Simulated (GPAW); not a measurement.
# Angle-resolved view of monolayer CdCl2, part 2 of 2

Aim: the bands that angle-resolved photoemission would see on monolayer CdCl2, and the vacuum level. Spin–orbit coupling is left out of the bands unless a step names it.

GPAW 26.7.0; DFT, PBEsol, PAW datasets of GPAW, plane waves, scalar-relativistic.

So far, gap on the k-mesh (eV): step 2 (the crystal that the slab is cut from) 2.83.

## (4) Layer-resolved bands, DOS and potential

The main run: bands along the zone's path, the DOS and the planar potential.

File run.py:

```python
import json
import numpy as np
from ase import Atoms
from ase.parallel import paropen
from gpaw import GPAW, PW, FermiDirac, Mixer, MixerDif, setup_paths

setup_paths.insert(0, '.')
atoms = Atoms(['Cl', 'Cd', 'Cl'],
              cell=[[3.823617, 0.000242, 0.0], [0.00634, 3.821502, 0.0], [0.0, 0.0, 17.82076]],
              scaled_positions=[[0.34061, 0.171504, 0.586587], [0.84185, 0.165628, 0.499947], [0.830477, 0.666311, 0.413374]],
              pbc=(True, True, True))
params = dict(mode=PW(420),
              xc='PBEsol',
              kpts={'size': (8, 8, 1), 'gamma': True},
              occupations=FermiDirac(0.02),
              nbands=-8,
              maxiter=200,
              txt='gs.txt',
              mixer=Mixer(0.05, 8, 80))
atoms.calc = calc = GPAW(**params)
atoms.get_potential_energy()
ef = calc.get_fermi_level()
nk, ns = len(calc.get_ibz_k_points()), calc.get_number_of_spins()
out = dict(free=atoms.get_potential_energy(force_consistent=True), ef=ef, nel=calc.get_number_of_electrons(), cell=atoms.cell[:], frac=atoms.get_scaled_positions(wrap=False),
           eig=[[calc.get_eigenvalues(k, s) for k in range(nk)] for s in range(ns)], forces=atoms.get_forces(apply_constraint=False))
out['v'] = calc.get_electrostatic_potential().mean(axis=(0, 1))
out['site_potential'] = calc.get_atomic_electrostatic_potentials()
dos = calc.dos(shift_fermi_level=False)
e = ef + np.arange(-30, 12, 0.05)
out['e'], out['dos'] = e - ef, dos.raw_dos(e, width=0.12)
kpts = [[0.5, 0.5, 0.0], [0.475, 0.475, 0.0], [0.45, 0.45, 0.0], [0.425, 0.425, 0.0], ..., [0.5, 0.464286, 0.0]]  # list cut here
bands = calc.fixed_density(kpts=kpts, symmetry='off', txt='bands.txt', convergence={'bands': -2})
out['band_e'] = [[bands.get_eigenvalues(k, s) for k in range(len(kpts))] for s in range(ns)]
bands.write('bands.gpw', mode='all')
with paropen('out.json', 'w') as f:
    json.dump(out, f, default=lambda a: a.tolist())
```

Launch:

```console
gpaw-setup -f PBEsol Cl > setup.log
gpaw-setup -f PBEsol Cd > setup.log
OMP_NUM_THREADS=1 mpirun -n 4 gpaw python run.py > run.log
```

Elapsed: 45 s, on 4 MPI ranks of Intel Xeon Platinum 8375C at 2.90GHz (Ice Lake), shared host.

This step gave:

* Fermi energy: -3.142 eV

A(k,E), total over k along the path and E. Zero: valence-band maximum.

Ten even steps from '0' (0.02 eV⁻¹) to '9' (3.53 eV⁻¹), each cell a mean:
```
763100000231113200000000001367
333320000002321000000000023333
000123200000000000001123321000
000000132000000012333220000000
000000002320001321000000000000
000000000013332000000000000000
000000000000000000000000000000
000000000000000000000000000000
000000000000000000000000000000
000000000000000000000000000000
000000000000000000000000000000
000000011235554332222211000000
011235678887677776666665432110
899987666788887677778899899998
887766665421113432111112566678
444443210000000013333333334444
111111122333333321000000000111
333333221100000123321112233333
110000000000000000012222111111
000000000000000000000000000000
000000000000000000000000000000
000000000000000000000000000000
```
Columns: k along the path (Å⁻¹) from 0 to 2.81; rows upwards: E (eV) from -5.64 to 6.66.

A(k,E), top over k along the path and E. Zero: valence-band maximum.

Ten even steps from '_' (0.01 eV⁻¹) to '@' (1.35 eV⁻¹), each cell a mean:
```
====::____________..--......--::______________________::--==
::::::....____________::::::______________________..::::::::
________......______________________________........________
______________....________________............______________
________________..::..______......__________________________
____________________..::::::..______________________________
____________________________________________________________
____________________________________________________________
____________________________________________________________
____________________________________________________________
____________________________________________________________
______________....::==++**++++==============--..____________
__....::--++**%%@@@@%%##****##**************##%%%%++::....__
%%%%%%%%%%##********%%%%%%%%**++================++##@@@@@@%%
********++++****++==::......--==--::....____....::--==++****
==========--::..________________..::--::::::::::::::::--====
......____......::::::::::::::::::..______________________..
::::::::::::::....____________..::--==--::::::::--------::::
______________________________________::------::::....______
____________________________________________________________
____________________________________________________________
____________________________________________________________
```
Columns: k along the path (Å⁻¹) from 0 to 2.81; rows upwards: E (eV) from -5.64 to 6.66.

A(k,E), middle over k along the path and E. Zero: valence-band maximum.

Values in eV⁻¹, 12 rows by 16 columns, each cell a mean:
```
0.71 0.45 0.15 0.04 0.02 0.09 0.10 0.10 0.05 0.04 0.06 0.07 0.07 0.17 0.45 0.71
0.07 0.11 0.24 0.27 0.09 0.02 0.02 0.02 0.03 0.14 0.26 0.28 0.30 0.25 0.11 0.07
0.01 0.01 0.02 0.03 0.19 0.22 0.16 0.20 0.24 0.16 0.06 0.05 0.03 0.02 0.01 0.01
0.01 0.01 0.01 0.01 0.01 0.03 0.09 0.06 0.02 0.01 0.01 0.01 0.01 0.01 0.01 0.01
0.01 0.01 0.01 0.01 0.01 0.01 0.01 0.01 0.01 0.01 0.01 0.01 0.01 0.01 0.01 0.01
0.01 0.01 0.01 0.01 0.01 0.01 0.01 0.01 0.01 0.01 0.01 0.01 0.01 0.01 0.01 0.01
0.03 0.03 0.05 0.09 0.11 0.12 0.12 0.12 0.11 0.10 0.09 0.09 0.07 0.05 0.03 0.03
0.44 0.40 0.34 0.28 0.26 0.23 0.22 0.22 0.22 0.20 0.21 0.23 0.26 0.30 0.37 0.44
0.12 0.13 0.14 0.12 0.08 0.08 0.09 0.09 0.10 0.16 0.17 0.18 0.18 0.19 0.16 0.12
0.22 0.22 0.22 0.21 0.20 0.18 0.17 0.17 0.20 0.20 0.18 0.16 0.18 0.20 0.22 0.22
0.03 0.03 0.02 0.01 0.01 0.01 0.01 0.01 0.01 0.02 0.04 0.06 0.05 0.03 0.03 0.03
0.01 0.01 0.01 0.00 0.00 0.00 0.00 0.00 0.00 0.00 0.01 0.01 0.01 0.01 0.01 0.01
```
Columns: k along the path (Å⁻¹) from 0 to 2.81; rows upwards: E (eV) from -5.64 to 6.66.

Peaks of A(k,E) at the labelled points: for each region the eleven nearest the zero at most, each over 6 % of that point's highest, and the highest may be left out; weight and spread sum the levels within three half widths or 0.3 eV, so near peaks share levels. Peaks of the spectral function, the first 40 of 50 rows:

```
point  weight on  E (eV)  A (1/eV)  weight near the peak  rms spread of levels (eV)
    M      total   -3.32     2.193                     1                          0
    M      total   -2.06     2.386                     1                          0
    M      total   -1.26     5.587                     4                      0.127
    M      total   -1.08     5.307                     4                      0.127
    M      total    5.96      2.35                     1                          0
    M      total    6.58     4.349                     2                      0.003
    M        top   -3.32      0.62                  0.28                          0
    M        top   -2.06     0.946                 0.406                          0
    M        top   -1.06     2.002                 1.383                      0.124
    M        top    5.96     0.525                  0.22                          0
    M        top    6.58     1.088                 0.502                      0.003
    M     middle   -3.32     0.592                 0.275                          0
    M     middle   -2.06     0.156                  0.05                          0
    M     middle   -1.28     1.071                 0.574                      0.092
    M     middle    5.94     0.976                 0.427                          0
    M     middle    6.58     1.362                  0.62                      0.003
    Γ      total   -2.68     2.178                     1                          0
    Γ      total   -0.94     4.663                     3                      0.177
    Γ      total   -0.58      3.01                     3                      0.177
    Γ      total       0     4.493                     2                      0.002
    Γ      total    3.66     2.148                     1                          0
    Γ      total    6.02     2.172                     1                          0
    Γ        top   -2.68     0.593                 0.269                          0
    Γ        top   -0.94     1.777                 1.094                      0.172
    Γ        top   -0.58     1.042                 1.094                      0.172
    Γ        top       0     1.912                  0.86                      0.002
    Γ        top    3.66     0.528                 0.245                          0
    Γ        top    6.02      0.74                 0.342                          0
    Γ     middle   -2.68     0.587                 0.275                          0
    Γ     middle   -0.94     0.415                 0.301                      0.186
    Γ     middle   -0.58     0.335                 0.301                      0.186
    Γ     middle   -0.02     0.183                 0.072                      0.002
    Γ     middle    3.66     0.609                 0.286                          0
    Γ     middle    6.02     0.256                 0.119                          0
    X      total   -3.52     2.169                     1                          0
    X      total   -2.08      2.24                     1                          0
    X      total   -0.74     3.766                     3                      0.165
    X      total   -0.08     2.513                     1                          0
    X      total     4.9     2.132                     1                          0
    X        top   -3.52     1.067                 0.497                          0
```

From the valence-band maximum. The planar mean, electrostatic potential by z:

```
z (Å)  planar mean, electrostatic potential (eV)
  0.0                                       7.84
  0.5                                       7.84
  1.0                                       7.84
  1.5                                       7.84
  2.0                                       7.84
  2.5                                       7.84
  3.0                                       7.84
  3.5                                       7.84
  4.0                                       7.84
  4.5                                       7.84
  5.0                                       7.83
  5.5                                       7.79
  6.0                                       7.54
  6.5                                       6.18
  7.0                                     -0.379
  7.5                                      -6.08
  8.0                                      0.937
  8.5                                      -2.98
  9.0                                      -7.27
  9.5                                     -0.392
 10.0                                     -0.531
 10.5                                      -6.80
 11.0                                       3.06
 11.5                                       6.95
 12.0                                       7.69
 12.5                                       7.82
 13.0                                       7.84
 13.5                                       7.84
 14.0                                       7.84
 14.5                                       7.84
 15.0                                       7.84
 15.5                                       7.84
 16.0                                       7.84
 16.5                                       7.84
 17.0                                       7.84
 17.5                                       7.84
```

The DOS has structure finer than the step of the table below, so its rows give means over 0.5 eV, whole bins alone (the curve runs from -14.7 to 7.91 eV). Peaks (eV: height): -13.19: 13.8, -6.09: 17.8, -3.29: 3.94, -0.79: 9.16, -0.19: 4.99, 7.11: 3.97, 7.51: 5.03.

DOS against E, zero at the valence-band maximum; means over each step:

```
E (eV)  DOS (states/eV/cell)
 -14.0                1.6e-4
 -13.5                  2.59
 -13.0                  5.41
 -12.5                3.6e-4
 -12.0                     0
 -11.5                     0
 -11.0                     0
 -10.5                     0
 -10.0                     0
  -9.5                     0
  -9.0                     0
  -8.5                     0
  -8.0                     0
  -7.5                     0
  -7.0                0.0584
  -6.5                  9.56
  -6.0                  10.4
  -5.5                0.0256
  -5.0                     0
  -4.5                     0
  -4.0               0.00294
  -3.5                  1.49
  -3.0                  2.16
  -2.5                 0.373
  -2.0                  2.52
  -1.5                  2.83
  -1.0                  6.65
  -0.5                  5.68
   0.0                  2.30
   0.5               0.00328
   1.0                     0
   1.5                     0
   2.0                     0
   2.5                     0
   3.0                     0
   3.5                0.0678
   4.0                 0.457
   4.5                 0.780
   5.0                  1.31
   5.5                 0.964
   6.0                 0.516
   6.5                 0.749
   7.0                  2.80
   7.5                  3.05
```

Electrostatic potential energy averaged over the atom's compensation charge by atom:

```
atom  electrostatic potential energy averaged over the atom's compensation charge (eV)
 Cl1                                                                              -193
 Cd2                                                                               -98
 Cl3                                                                              -193
```

States with weight above 0.08 nearest the zero at M of the zone, within the window kept, -3.5 to 6.7 eV (levels that the program groups as degenerate share a row):

```
E (eV)  weight, total  weight, top  weight, middle
 -3.31           1.00         0.28            0.28
 -2.07           1.00         0.41            0.05
 -1.29           1.00         0.04            0.23
 -1.28           1.00         0.53            0.23
 -1.08           1.00         0.39            0.07
 -1.00           1.00         0.43            0.03
  5.95           1.00         0.22            0.43
  6.57           1.00         0.31            0.31
  6.58           1.00         0.19            0.31
```

States with weight above 0.08 nearest the zero at Γ of the zone, within the window kept, -3.5 to 6.7 eV (levels that the program groups as degenerate share a row):

```
E (eV)  weight, total  weight, top  weight, middle
 -2.68           1.00         0.27            0.28
 -0.94           1.00         0.43            0.09
 -0.94           1.00         0.34            0.09
 -0.57           1.00         0.33            0.13
 -0.01           1.00         0.28            0.04
  0.00           1.00         0.58            0.04
  3.66           1.00         0.24            0.29
  6.02           1.00         0.34            0.12
```

States with weight above 0.08 nearest the zero at X of the zone, within the window kept, -3.5 to 6.7 eV (levels that the program groups as degenerate share a row):

```
E (eV)  weight, total  weight, top  weight, middle
 -3.52           1.00         0.50            0.23
 -2.08           1.00         0.26            0.20
 -0.94           1.00         0.19            0.12
 -0.73           1.00         0.30            0.10
 -0.53           1.00         0.01            0.07
 -0.07           1.00         0.84            0.04
  4.91           1.00         0.18            0.36
```

The largest force component on a free atom is 0.016 eV/Å, so the atoms are at rest for these settings too.

## (5) Outcome

| Item | Value |
| --- | --- |
| ionisation potential | 7.84 eV |
| electron affinity (Kohn–Sham) | 4.19 eV |

The valence top of monolayer CdCl2 lies 7.84 eV below the vacuum and the lowest empty level 4.19 eV. The gap on the path is direct at Γ. The scalar-relativistic gap is 0.82 eV wider than in the crystal as given, the usual direction, since the bands that disperse along the stacking narrow in few sheets; relaxation of the sheet may add to it. The structure comes from a computed Materials Project entry, not from a measurement. Spin–orbit coupling is left out, which matters for the heavy atoms here. The affinity uses the Kohn–Sham gap, which is too small, so the true affinity is lower and the true ionisation potential usually higher.

[Logs are printed without paths, hosts, clocks, repeated set-up lines and the standing remarks that a program may print on its own settings, such as how far it seeks lower states.]

[Hosts, paths, dates, database ids (printed as entryN), source tags and the programs' standing remarks are cut or masked in the printed files.]

[Maps of the electrostatic potential energy from the unnamed code leave out the sawtooth potential of an applied field or a dipole correction, so their vacuum need not be flat; work functions include it.]
